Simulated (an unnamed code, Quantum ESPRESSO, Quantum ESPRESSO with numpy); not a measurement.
# H: band edges in two programs, part 2 of 4

How far can the band-edge numbers of H be trusted? Compute them twice, with different programs.

Quantum ESPRESSO 7.5 and the unnamed code; DFT PBEsol, scalar-relativistic, plane waves, PseudoDojo stringent norm-conserving pseudopotentials (the session's first sound run).

So far, gap on the ground-state mesh (eV): step 2 (ground state, Quantum ESPRESSO) 8.81.

## (4) Effective masses, Quantum ESPRESSO

The curvature is taken from levels at small steps around each extremum, in 13 directions and at two step lengths.

The input, bands.in:

```
&CONTROL
  verbosity = 'high'
  calculation = 'bands'
  prefix      = 'x'
  outdir      = './tmp'
  pseudo_dir  = './pseudo'
/
&SYSTEM
  nbnd = 9
  ibrav       = 0
  nat         = 2
  ntyp        = 1
  ecutwfc     = 72.0
  occupations = 'fixed'
/
&ELECTRONS
  diago_full_acc = .true.
  diago_thr_init = 1.0d-9
  conv_thr         = 1.0d-12
  mixing_beta      = 0.7
  electron_maxstep = 100
/
ATOMIC_SPECIES
 H       1.0080  H.upf
CELL_PARAMETERS angstrom
    -1.702294959    1.702294959    2.183943510
     1.702294959   -1.702294959    2.183943510
     1.702294959    1.702294959   -2.183943510
ATOMIC_POSITIONS crystal
 H      0.913190277   0.913190277   0.000000000
 H      0.086809723   0.086809723   0.000000000
K_POINTS crystal
 212
   0.000000000 -0.500000000  0.000000000 1
  -0.010837146 -0.489162854  0.010837146 1
   0.010837146 -0.510837146  0.010837146 1
   0.013903416 -0.486096584 -0.013903416 1
   0.000000000 -0.500000000  0.015326039 1
  -0.015326039 -0.484673961  0.000000000 1
   0.002168180 -0.482505780 -0.002168180 1
  -0.017494220 -0.502168180  0.017494220 1
      [... 204 more points cut here ...]
```

On the command line:

```console
$ OMP_NUM_THREADS=1 mpirun -n 4 pw.x -nk 4 -in bands.in > bands.out
```

The program printed:

```text
[banner, memory and clock lines left out]
Program PWSCF v.7.5

     Atomic positions and unit cell read from directory:
     ./tmp/x.save/

     Message from routine setup:
     using ibrav=0 with symmetry is DISCOURAGED, use correct ibrav instead

     G-vector sticks info

     bravais-lattice index     =            0
     lattice parameter (alat)  =       6.1424  a.u.
     unit-cell volume          =     170.8314 (a.u.)^3
     number of atoms/cell      =            2
     number of atomic types    =            1
     number of electrons       =         2.00
     number of Kohn-Sham states=            9
     kinetic-energy cutoff     =      72.0000  Ry
     charge density cutoff     =     288.0000  Ry
     Exchange-correlation= PBESOL
                           (   1   4  10   8   0   0   0)

     celldm(1)=   6.142402  celldm(2)=   0.000000  celldm(3)=   0.000000
     celldm(4)=   0.000000  celldm(5)=   0.000000  celldm(6)=   0.000000

     crystal axes: (cart. coord. in units of alat)
               a(1) = (  -0.523715   0.523715   0.671896 )
               a(2) = (   0.523715  -0.523715   0.671896 )
               a(3) = (   0.523715   0.523715  -0.671896 )

     reciprocal axes: (cart. coord. in units 2 pi/alat)
               b(1) = (  0.000000  0.954717  0.744163 )
               b(2) = (  0.954717  0.000000  0.744163 )
               b(3) = (  0.954717  0.954717  0.000000 )

     PseudoPot. # 1 for H  read from file:
     ./pseudo/H.upf
     Pseudo is Norm-conserving, Zval =  1.0
     Using radial grid of 1180 points,  3 beta functions with:
                l(1) =   0
                l(2) =   0
                l(3) =   1

     atomic species   valence    mass     pseudopotential
     H                 1.00     1.00800     H ( 1.00)

     16 Sym. Ops., with inversion, found

   Cartesian axes

     site n.     atom                  positions (alat units)
         1        H      tau(   1) = (   0.0000000   0.0000000   1.2271377  )
         2        H      tau(   2) = (  -0.0000000  -0.0000000   0.1166542  )

   Crystallographic axes

     site n.     atom                  positions (cryst. coord.)
         1        H      tau(   1) = (  0.9131903  0.9131903  0.0000000  )
         2        H      tau(   2) = (  0.0868097  0.0868097 -0.0000000  )

     number of k points=   212
                       cart. coord. in units 2pi/alat
        k(    1) = (  -0.4773584  -0.0000000  -0.3720814), wk =   0.0094340
        k(    2) = (  -0.4566656  -0.0000000  -0.3720814), wk =   0.0094340
        k(    3) = (  -0.4773584   0.0206928  -0.3720814), wk =   0.0094340
        k(    4) = (  -0.4773584  -0.0000000  -0.3513886), wk =   0.0094340
        k(    5) = (  -0.4627264   0.0146320  -0.3720814), wk =   0.0094340
        k(    6) = (  -0.4627264  -0.0146320  -0.3720814), wk =   0.0094340
        [...]

                       cryst. coord.
        k(    1) = (  -0.0000000  -0.5000000   0.0000000), wk =   0.0094340
        k(    2) = (  -0.0108371  -0.4891629   0.0108371), wk =   0.0094340
        k(    3) = (   0.0108371  -0.5108371   0.0108371), wk =   0.0094340
        k(    4) = (   0.0139034  -0.4860966  -0.0139034), wk =   0.0094340
        k(    5) = (  -0.0000000  -0.5000000   0.0153260), wk =   0.0094340
        k(    6) = (  -0.0153260  -0.4846740   0.0000000), wk =   0.0094340
        [...]

     Dense  grid:    14167 G-vectors     FFT dimensions: (  36,  36,  36)

     The potential is recalculated from file :
     ./tmp/x.save/charge-density

     Starting wfcs are    2 randomized atomic wfcs +    7 random wfcs

     Band Structure Calculation
     Davidson diagonalization with overlap

     Computing kpt #:     1  of    53 on this pool

     Computing kpt #:     2  of    53 on this pool

     Computing kpt #:     3  of    53 on this pool

     Computing kpt #:     4  of    53 on this pool

     Computing kpt #:     5  of    53 on this pool

     Computing kpt #:     6  of    53 on this pool

     Computing kpt #:     7  of    53 on this pool

     Computing kpt #:     8  of    53 on this pool

     Computing kpt #:     9  of    53 on this pool

     Computing kpt #:    10  of    53 on this pool

     Computing kpt #:    11  of    53 on this pool

     Computing kpt #:    12  of    53 on this pool

     Computing kpt #:    13  of    53 on this pool

     Computing kpt #:    14  of    53 on this pool

     Computing kpt #:    15  of    53 on this pool

     Computing kpt #:    16  of    53 on this pool

[...]
Computing kpt #:    46  of    53 on this pool

     Computing kpt #:    47  of    53 on this pool

     Computing kpt #:    48  of    53 on this pool

     Computing kpt #:    49  of    53 on this pool

     Computing kpt #:    50  of    53 on this pool

     Computing kpt #:    51  of    53 on this pool

     Computing kpt #:    52  of    53 on this pool

     Computing kpt #:    53  of    53 on this pool

     ethr =  1.00E-09,  avg # of iterations = 27.7

     End of band structure calculation

          k =-0.4774-0.0000-0.3721 (  1762 PWs)   bands (ev):

    -8.6610   0.8496   8.5165  10.0061  12.0033  14.9063  16.5729  16.6086
    24.8407

          k =-0.4567-0.0000-0.3721 (  1764 PWs)   bands (ev):

    -8.6633   0.8566   8.5038  10.0294  11.9828  14.9387  16.3474  16.8471
    24.4774

          k =-0.4774 0.0207-0.3721 (  1762 PWs)   bands (ev):

    -8.6595   0.8553   8.4759   9.9821  12.0446  14.8468  16.5919  16.7077
    24.8314

          k =-0.4774-0.0000-0.3514 (  1764 PWs)   bands (ev):

    -8.6619   0.8595   8.4644  10.0536  11.9925  14.9291  16.1421  17.0674
    24.7069

     [... levels at further points cut ...]
          k = 0.5013 0.4535 0.3482 (  1756 PWs)   bands (ev):

    -8.3348   3.1922   4.4201   5.0401  14.0986  15.9830  19.5233  20.8911
    23.9800

     XML data file, pseudopotentials, collected wavefunctions
```

Numbers from this step:

| Item | Value |
| --- | --- |
| gap | 8.813 eV |
| least direct gap at the extrema | 9.511 eV |

Principal masses from central differences at 0.008 and 0.03 1/Å; none where several bands meet, where no mass tensor could be fitted or where the gap at the point is too small for a parabola; 0.04 and 0.08 1/Å away from Γ, extrapolated to zero step, since the plane-wave count jumps with k. Band extrema:

```csv
band,point,k1,k2,k3,valleys in the zone,degeneracy,E - E_VBM (eV),direct gap there (eV),m1 (m_e),m2 (m_e),m3 (m_e),DOS mass of one valley (m_e),conductivity mass (m_e),non-parabolicity (1/eV)
conduction,N,0,-0.5,0,4,1,8.813,9.511,0.489,1.07,1.39,0.9,0.811,-
conduction,Γ-M 0.81,0.4049,0.4049,-0.4049,2,1,9.484,9.696,1.87,2.85,2.85,2.48,2.43,-
valence,M,0.5,-0.5,-0.5,1,1,0,9.528,1.29,6.83,6.83,3.91,2.8,-
valence,P,0.25,0.25,0.25,2,1,-0.3671,11.61,3.73,3.73,10.2,5.22,4.74,-
```

Cartesian directions of the cell. Directional masses, by row:

```csv
band,point,branch from the edge,offset from the edge (eV),m along 100 (m_e),m along 010 (m_e),m along 001 (m_e),m along 110 (m_e),m along 101 (m_e),m along 011 (m_e),m along 111 (m_e)
conduction,N,1,0,0.87,1.07,0.618,0.961,0.499,0.784,0.607
conduction,Γ-M 0.81,1,0,2.85,2.85,1.87,2.85,2.26,2.26,2.43
valence,M,1,0,6.81,6.81,1.29,6.86,2.16,2.16,2.8
valence,P,1,0,3.73,3.73,10.2,3.73,5.47,5.47,4.74
```

The refined gap is 8.813 eV, within a few meV of the value on the ground-state mesh.

## (5) Transport from the interpolated bands, Quantum ESPRESSO

Boltzmann transport with one relaxation time: doping only moves the chemical potential, and τ drops out of the Seebeck and Hall coefficients.

This step: DFT PBEsol, scalar-relativistic, plane waves, PseudoDojo stringent norm-conserving pseudopotentials (Quantum ESPRESSO with numpy post-processing).

This step gave:

```
hole density-of-states mass at 300 K     : 3.94 m_e, all valleys
electron density-of-states mass at 300 K : 2.27 m_e, all valleys; rough where light
gap used                                 : 8.813 eV
```

Mean of the diagonal. Table of Seebeck coefficient by n-type doping:

| n-type doping (cm^-3) | 300 K (μV/K) | 600 K (μV/K) | 900 K (μV/K) |
| --- | --- | --- | --- |
| 1.0e17 | -798 | -889 | -942 |
| 1.0e18 | -600 | -691 | -744 |
| 3.0e18 | -506 | -596 | -649 |
| 1.0e19 | -402 | -492 | -546 |
| 3.0e19 | -310 | -398 | -451 |
| 1.0e20 | -212 | -297 | -349 |
| 3.0e20 | -133 | -208 | -257 |
| 1.0e21 | -67.5 | -123 | -165 |

Mean of the diagonal. Seebeck coefficient against p-type doping:

| p-type doping (cm^-3) | 300 K (μV/K) | 600 K (μV/K) | 900 K (μV/K) |
| --- | --- | --- | --- |
| 1.0e17 | 870 | 967 | 1035 |
| 1.0e18 | 671 | 769 | 836 |
| 3.0e18 | 577 | 674 | 742 |
| 1.0e19 | 473 | 570 | 638 |
| 3.0e19 | 379 | 476 | 544 |
| 1.0e20 | 278 | 374 | 441 |
| 3.0e20 | 191 | 282 | 348 |
| 1.0e21 | 110 | 189 | 252 |

Settings: bands on 14×14×14 points, 1509 star functions (5 a point), sums on 81×81×90; no shift of the gap.

## (6) Deformation potentials, Quantum ESPRESSO

Levels of different cells share no zero. Differences between bands need none; single edges are taken against the potential at the nuclei.

This step gave:

```yaml
modulus_for_uniform_scaling_voigt: 0.6 GPa
conduction_volume_potential: 0.585 eV, from the electrostatic potential at the nuclei
valence_volume_potential: -1.384 eV, from the electrostatic potential at the nuclei
longitudinal_constants: 1.3, 1.3, 1.3 GPa, along x, y and z of the run's Cartesian frame, ions relaxed
effective_acoustic_potentials: 1.95, 1.94 eV, electrons and holes, as the scattering model takes them: the volume part, with a shear part where a uniaxial potential or b and d were obtained; below cubic symmetry the r.m.s. over the strain directions that were run, each counted once
bulk_modulus: 0.6 GPa
volume_deformation_potential_of_the_gap: 1.97 eV, dE_gap/dlnV
```

Central differences at +-0.01; hydro per unit volume strain; mean over a degenerate set; potential at the nuclei: smooth potential under a Gaussian of 0.2 Å, mean over atoms; neither reference gives absolute potentials. Deformation, by row:

```csv
strain,band,point,kx (Å⁻¹),ky (Å⁻¹),kz (Å⁻¹),"dE/d(strain), from the electrostatic potential at the nuclei (eV)",the same from the deepest semicore band (eV),lowest branch less the mean (eV),highest branch less the mean (eV)
hydro,conduction,N,0.923,0,-0.719,0.585,-,-,-
hydro,conduction,Γ-M 0.81,0,0,-1.165,-0.437,-,-,-
hydro,valence,M,0,0,-1.438,-1.384,-,-,-
xx,conduction,N,0.923,0,-0.719,-2.198,-,-,-
xx,conduction,N,0,0.923,0.719,2.772,-,-,-
xx,conduction,Γ-M 0.81,0,0,-1.165,1.607,-,-,-
xx,valence,M,0,0,-1.438,-0.746,-,-,-
zz,conduction,N,0.923,0,-0.719,1.163,-,-,-
zz,conduction,Γ-M 0.81,0,0,-1.165,-4.545,-,-,-
zz,valence,M,0,0,-1.438,-2.644,-,-,-
```

One per cent more volume, by uniform scaling, moves the gap of 8.81 eV by +20 meV.

(Part 2 of 4 ends here.)

[Launcher and loader lines and one remark on files are left out of these logs.]

[Logs are printed without paths, hosts, clocks, repeated set-up lines and the standing remarks that a program may print on its own settings, such as how far it seeks lower states.]

[Hosts, paths, dates, database ids (printed as entryN), source tags and the programs' standing remarks are cut or masked in the printed files.]
